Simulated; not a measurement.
# Pt_Ga in GaN (P6_3mc), charge −1, part 2 of 2

Wanted: the geometry of Pt_Ga at charge −1 in GaN (P6_3mc), and the states that it brings. We take a cell of 72 host atoms with 1 Ga taken out and 1 Pt put in.

Plane-wave PAW DFT, r2SCAN; relaxation and single points of a defect supercell at fixed charge in a uniform background.

So far: The starting structure; Relaxation, r2SCAN.

## 3. Levels and charges at this geometry

Level of this step: plane-wave PAW DFT, r2SCAN; single point of a charged defect supercell on the structure relaxed with r2SCAN; PAW set soft_1.

The relaxed structure is kept and the sampling changed to a 2×2×2 shifted mesh. This run also reports how far each state near the gap is spread.

The sampling is now a 2×2×2 shifted mesh.

File qm1.point/input.yaml:

```yaml
crystal:
  checkpoint: "../qm1.relax_smeared.run"
  host: checkpoint
total_charge: -1
basis:
  ecutwfc: 500
  xc_grid: 2
hamiltonian:
  xc: r2scan
  pseudopotentials: { kind: paw, paw: { folder: soft_1 } }
kpoints:
  mp_grid: { grid: [2, 2, 2], shift: [0.5, 0.5, 0.5] }
scf:
  occupations: { method: fermi_dirac, width: 0.01 }
  max_iter: 60
output:
  forces: true
  eigenvalues: true
  charged_corrections:
    epsilon: [5.83, 5.83, 6.02]
    static_epsilon: [10.1, 10.1, 11.19]
    defect_position: [0.444444, 0.555556, 0.499553]
  eigenstates: { localisation: true }
  populations: true
  band_densities: [{ bands: [v1, v1] }, { bands: [c1, c1] }]
  write_density: true
  write_potential: true
  volumetric_format: npy
checkpoint:
  read: "../qm1.relax_smeared.run"
  write: "../qm1.point.run"
  compress: false
  write_wavefunctions: false
  write_every: 100000
```

On the command line:

```
dft run input.yaml --threads 4 --pin off --max-ram 15073MiB --backend cpu --events-out ev --progress --plain --runs-dir out
```

Numbers of over 12 decimals in the logs are rounded to 6 here.

What it wrote:

```text
[...]
crystal.checkpoint: the structure is that of <dir>, a `relax` run, at its step 11: its result, under r2scan at a charge of -1 e; 72 atoms read, 0 with a starting moment; crystal.structure_sha256 for this input is
[...]
Crystal: 72 atoms, lattice volume = 818.845 Å³
Basis set: ecut = 500 eV, 20899 PW (Γ), exchange–correlation on 144×144×160 points (8 copies of the dense FFT grid, shifted against one another)
Bands: 399, of which v1, the nominal top of the filled ones, is band 327 counted from 1 (326 counted from 0)
Symmetry: 1 space group operations
[...]
k-points: 4 of 8 (time reversal used)
[...]
Stability of the state it starts from, as read at its close in the unpolarized treatment: not read negative (Ritz values of 1 − χ₀K, real part plus size of imaginary part, from 1.1 to 1.7, by its mixing steps under no symmetry)
[...]
SCF iter   7: F=-159080.626759 eV  HF=-159080.626759 eV  |F-HF|=1.36e-8  |Δ(HF+E_count)|=   5.54e-7  Δρ=3.61e-6  dr2=8.15e-8  dr2_τ=8.41e-9  ethr=1.53e-11  ⟨swp⟩=6.0  Hψ=10972  notcnv=0
SCF 1 converged in 7 iterations: F = -159080.626759 eV  dr2 = 8.15e-8
[...]
SCF converged after 7 iterations
Free energy (F): -159080.626759 eV
[...]
Internal energy: -159080.626759 eV  (E = F + TS)
E sigma→0 (E₀):  -159080.626759 eV
Fermi energy:    11.380590 eV
[...]
--- Forces (eV/Å), atoms counted from 1 ---
  atom   1  Ga    -0.01223768     0.00264634     0.01075933
  atom   2  Ga    -0.00106751    -0.06770444     0.00465547
  [... 8 atoms left out ...]
  atom  11  N     -0.02619891     0.09865228    -0.09899609
  [... 1 atom left out ...]
  atom  13  Ga    -0.02449957    -0.01450760    -0.00608977
  [... 12 atoms left out ...]
  atom  26  Ga     0.00859989     0.00531825     0.00655822
  [... 6 atoms left out ...]
  atom  33  Ga    -0.00137442     0.00303141    -0.00335454
  atom  34  Pt    -0.02292792    -0.04750684     0.06325648
  atom  35  N      0.03506120    -0.01106797     0.01961337
  [... 4 atoms left out ...]
  atom  40  N      0.02621449    -0.01390932    -0.02803449
  [... 2 atoms left out ...]
  atom  43  N     -0.05046901     0.00076746    -0.01395939
  [... 1 atom left out ...]
  atom  45  Ga     0.00159505     0.03209644     0.00704839
  [... 20 atoms left out ...]
  atom  66  Ga     0.03058698     0.01161131     0.00912441
  [... 6 atoms left out ...]
  max |Σ_I F_I| component: 8.82e-4 eV/Å
[...]
F Makov-Payne    = n/a  (the rows are of the electrons' constant alone; dft place-levels tells what screens the charge)
[...]
--- Band table (eV) ---
[...]
[... further k-points left out ...]
--- Löwdin populations: 72 sites ---
  site symbol       q [e]
     0     Ga     12.1597
     1     Ga     12.2340
  [... 8 atoms left out ...]
    10      N      5.8472
  [... 1 atom left out ...]
    12     Ga     12.2030
  [... 12 atoms left out ...]
    25     Ga     12.1847
  [... 6 atoms left out ...]
    32     Ga     12.1721
    33     Pt     17.1732
    34      N      5.7403
  [... 4 atoms left out ...]
    39      N      5.7714
  [... 2 atoms left out ...]
    42      N      5.8993
  [... 1 atom left out ...]
    44     Ga     12.1642
  [... 20 atoms left out ...]
    65     Ga     12.1684
  [... 6 atoms left out ...]
  spilling = 0.001909 (of n_electrons = 654.000000)
--- Band densities, each state counted as filled ---
  window                                       electrons  max residual (eV)  cut levels
  bands: [v1, v1]                               2.000000             1.5e-9           0
  bands: [c1, c1]                               2.000000             9.6e-5           0
```

Wall time 2.7 min (4 threads of Intel Xeon Platinum 8259CL at 2.50GHz (Skylake/Cascade Lake), shared host); peak memory 7.3 GiB.

Under r2SCAN at a 2×2×2 shifted mesh the largest force component on this structure is 0.10 eV/Å.

From eigenstates.tsv, first k-point; energies on the run's zero. The participation number counts the atoms that a state is spread over, of 72; bands count from 0.

| spin | band | energy (eV) | occupation | participation | largest share on | share |
| --- | --- | --- | --- | --- | --- | --- |
| both | 321 | 9.238 | 2.00 | 45.7 | Pt34 | 0.04 |
| both | 322 | 9.295 | 2.00 | 40.1 | N43 | 0.05 |
| both | 323 | 9.585 | 2.00 | 3.3 | Pt34 | 0.53 |
| both | 324 | 10.051 | 2.00 | 4.3 | Pt34 | 0.45 |
| both | 325 | 10.781 | 2.00 | 4.1 | Pt34 | 0.45 |
| both | 326 | 10.903 | 2.00 | 4.5 | Pt34 | 0.35 |
| both | 327 | 11.609 | 0.00 | 4.2 | Pt34 | 0.44 |
| both | 328 | 13.554 | 0.00 | 68.5 | N15 | 0.02 |
| both | 329 | 14.293 | 0.00 | 62.2 | N31 | 0.03 |
| both | 330 | 14.345 | 0.00 | 60.9 | N36 | 0.03 |
| both | 331 | 14.623 | 0.00 | 66.5 | Ga33 | 0.02 |

Under r2SCAN at the first k-point of a 2×2×2 shifted mesh, the highest filled state is spread over 4 of 72 atoms, and the lowest empty one, 0.71 eV above it, is spread over 4 of 72 atoms.

Löwdin populations of the atoms near the centre, and their excess over far atoms of the same element, which can also hold differences between inequivalent host sites (the log counts sites from 0):

| atom | distance from the centre (Å) | electrons | excess |
| --- | --- | --- | --- |
| Pt34 | 0.51 | 17.173 | - |
| N35 | 1.96 | 5.740 | -0.088 |
| N40 | 2.06 | 5.771 | -0.056 |
| N43 | 2.12 | 5.899 | 0.072 |
| N11 | 2.36 | 5.847 | 0.019 |
| Ga33 | 3.12 | 12.172 | 0.013 |
| Ga13 | 3.14 | 12.203 | 0.044 |
| Ga45 | 3.15 | 12.164 | 0.005 |

Smooth density of the highest filled band in the ac plane at fractional y = 0.556, through the centre, with atoms of Ga and N and Pt within 0.45 Å of it.

Ten steps, logarithmic in the rise over the least value, from '0' (0.00 Å⁻³) to '9' (0.39 Å⁻³), each cell a mean:
```
000000000000000000000000000
000000000000000000000000000
000000000000000000000000000
000000000000000000000000000
000000000001100000000000000
000000000012210000000000000
000000000013310000000000000
000000000001331000000000000
000000000000210000000000000
000000000001210000000000000
000000001224442000000000000
001001002479831000000000000
000012211369940111100000000
000013321025521121100000000
000012331001100010000000000
000001221000000000000000000
000000111000000000000000000
000000000000000000000000000
000100000001000000000000000
000010000001100000000000000
000000000000000000000000000
000000000000000000000000000
000000000000000000000000000
000000000000000000000000000
```
Columns run along a (9.5 Å), rows up along c (10.4 Å). Atoms in or near the plane, at fractional coordinates: Ga at (0.11, 0.50), N at (0.11, 0.18), Ga at (0.11, 0.00), N at (0.12, 0.69), Pt at (0.39, 0.50), N at (0.45, 0.19), Ga at (0.45, 0.00), N at (0.46, 0.70), Ga at (0.78, 0.50), N at (0.78, 0.19), Ga at (0.78, 0.00), N at (0.78, 0.69).

Smooth density of the lowest empty band in the ac plane at fractional y = 0.556, through the centre, with atoms of Ga and N and Pt within 0.45 Å of it.

Ten steps, logarithmic in the rise over the least value, from '_' (0.00 Å⁻³) to '@' (0.37 Å⁻³), each cell a mean:
```
______________________________________________________
______________________________________________________
______________________......__________________________
__________________..::::::::..________________________
________________..::--==++==::..______________________
__________________::==**##++--________________________
........::..________--**%%++::..______________________
__....::--..__..::::--**@@%%**--..____________________
______....__..--======++####++::..____________________
____________::==**++--++++::..________________________
____________--**##%%**@@@@==____....__________________
__..----::__::++%%@@%%####++::..--::..__::::..________
__..::..::..__--++**++==****::--==--____......________
____....::::______--****--....----::__....____________
______....________::++++==::::::..____....____________
__________________..::--::::....______..______________
______________________________________________________
________________________________________....__________
____..::..____________..::::__________::--::__________
____......______________....__________..::....________
__________________________________________....________
______________________________________________________
______________________________________________________
______________________________________________________
```
Columns run along a (9.5 Å), rows up along c (10.4 Å). Atoms in or near the plane, at fractional coordinates: Ga at (0.11, 0.50), N at (0.11, 0.18), Ga at (0.11, 0.00), N at (0.12, 0.69), Pt at (0.39, 0.50), N at (0.45, 0.19), Ga at (0.45, 0.00), N at (0.46, 0.70), Ga at (0.78, 0.50), N at (0.78, 0.19), Ga at (0.78, 0.00), N at (0.78, 0.69).

Valence density in the ac plane at fractional y = 0.556, through the centre, with atoms of Ga and N and Pt within 0.45 Å of it. It is the smooth field of the valence electrons, not physical close to the nuclei.

Ten steps, logarithmic in the rise over the least value, from '_' (0 e/Å³) to '@' (33 e/Å³), each cell a mean:
```
..--##%%**::........--##%%**::........--**%%++::......
....::--::............::--::............::::..........
______________....______________..________________....
______________________________________________________
______________________________________________________
....::::::............::--::::..........::::::........
..--======::........::==++==--........--==++==::......
..--==++==::..____..::==++==--..____..--==++==::..____
__::--==--..________..------..________::--==--..______
__..::::....______..::::::..__________..::::::..______
__::==++::..______::==++==::..________::++**--..______
..++@@@@**::____..==******==..____....==%%@@**::..__..
..==##%%++........--++**++--..........--##%%++::......
....::--............------..............::::..........
______________________..__________________________....
______________________________________________________
______________________________________________________
....::::..............::::::............::::::........
..--====--::........--======::........--======::......
..--++++==::..____..--++++==::..____..--==++==::..____
..::====--..______..::--==--..______..::--==--..______
__..::::::..________..::::::..________..::::....______
__::====--..________::==++--..________::==++--..______
..==%%@@**::..____..==%%@@##::..__....==%%@@##::..____
```
Columns run along a (9.5 Å), rows up along c (10.4 Å). Atoms in or near the plane, at fractional coordinates: Ga at (0.11, 0.50), N at (0.11, 0.18), Ga at (0.11, 0.00), N at (0.12, 0.69), Pt at (0.39, 0.50), N at (0.45, 0.19), Ga at (0.45, 0.00), N at (0.46, 0.70), Ga at (0.78, 0.50), N at (0.78, 0.19), Ga at (0.78, 0.00), N at (0.78, 0.69).

From the caveats of place-levels on the r2SCAN run of this state at a 2×2×2 shifted mesh, each cut to its opening words:

- charge −1: it parts from the run at its places by a charge that spreads by about 2.3 Å along one vector (1.4 Å or more is wide), by its potential at epsilon [5.83, 5.83, [...]
- charge −1: its alignment with the host at atomic sites is doubtful: the mean over the far sites moves by +0.0631 eV from their farther parts to their nearer, more than [...]

## 4. Results

```
charge                                                                 : −1
total moment                                                           : none, the run has no spin polarisation
energy over the lowest state of this charge, uncorrected               : 0.23 eV
energy gained in the first finished relaxation of this state as set up : 3.83 eV, from the randomly displaced start
largest displacement from the ideal sites                              : 0.51 Å
neighbours of Pt34                                                     : N 1.99, N 2.06, N 2.09, N 2.56, Ga 2.67, Ga 2.87 Å
correction by place-levels, image charge and alignment (r2SCAN)        : -0.01 eV
move of Pt34 off its site                                              : 0.51 Å
highest filled state at the first k-point                              : spread over 4 of 72 atoms
lowest empty state at the first k-point                                : 0.71 eV above it, spread over 4 of 72 atoms
```

In words: At charge −1 the cell relaxes by 3.83 eV from its start (a figure that depends in part on that start) in its first finished relaxation; after the last one (r2SCAN) atoms stand up to 0.51 Å from the ideal sites; at the first k-point the highest filled state is spread over 4 of 72 atoms and the lowest empty one lies 0.71 eV above it. place-levels (r2SCAN) holds charge −1 at 2 μB (lowest) and 0 μB (0.23 eV over the lowest), and puts (0/−1) at 1.73 eV above the valence top, with a gap of 2.35 eV. Another run of this charge, with another spin or start, lies 0.23 eV lower under r2SCAN at a 2×2×2 shifted mesh, so this is not the ground state. The energy fell by 3.826 eV from the randomly displaced start; against the sites as typed, Pt34 ends farthest off, by 0.51 Å. Fixed occupations did not converge here, and a width of 0.01 eV did. Limits: r2SCAN makes the gap too small and tends to spread out bound carriers; spin–orbit coupling, which can matter with heavy atoms, is left out.

[Logs are printed without paths, hosts, clocks, repeated set-up lines and the standing remarks that a program may print on its own settings, such as how far it seeks lower states.]

[Hosts, paths, dates, database ids (printed as entryN), source tags and the programs' standing remarks are cut or masked in the printed files.]

[A defect's name tells the site on which it was built; relaxed atoms can leave that site.]

[For some hosts the program warned that the k-mesh of the response run may be too coarse for force constants and the static dielectric constant; such warnings are not shown here.]
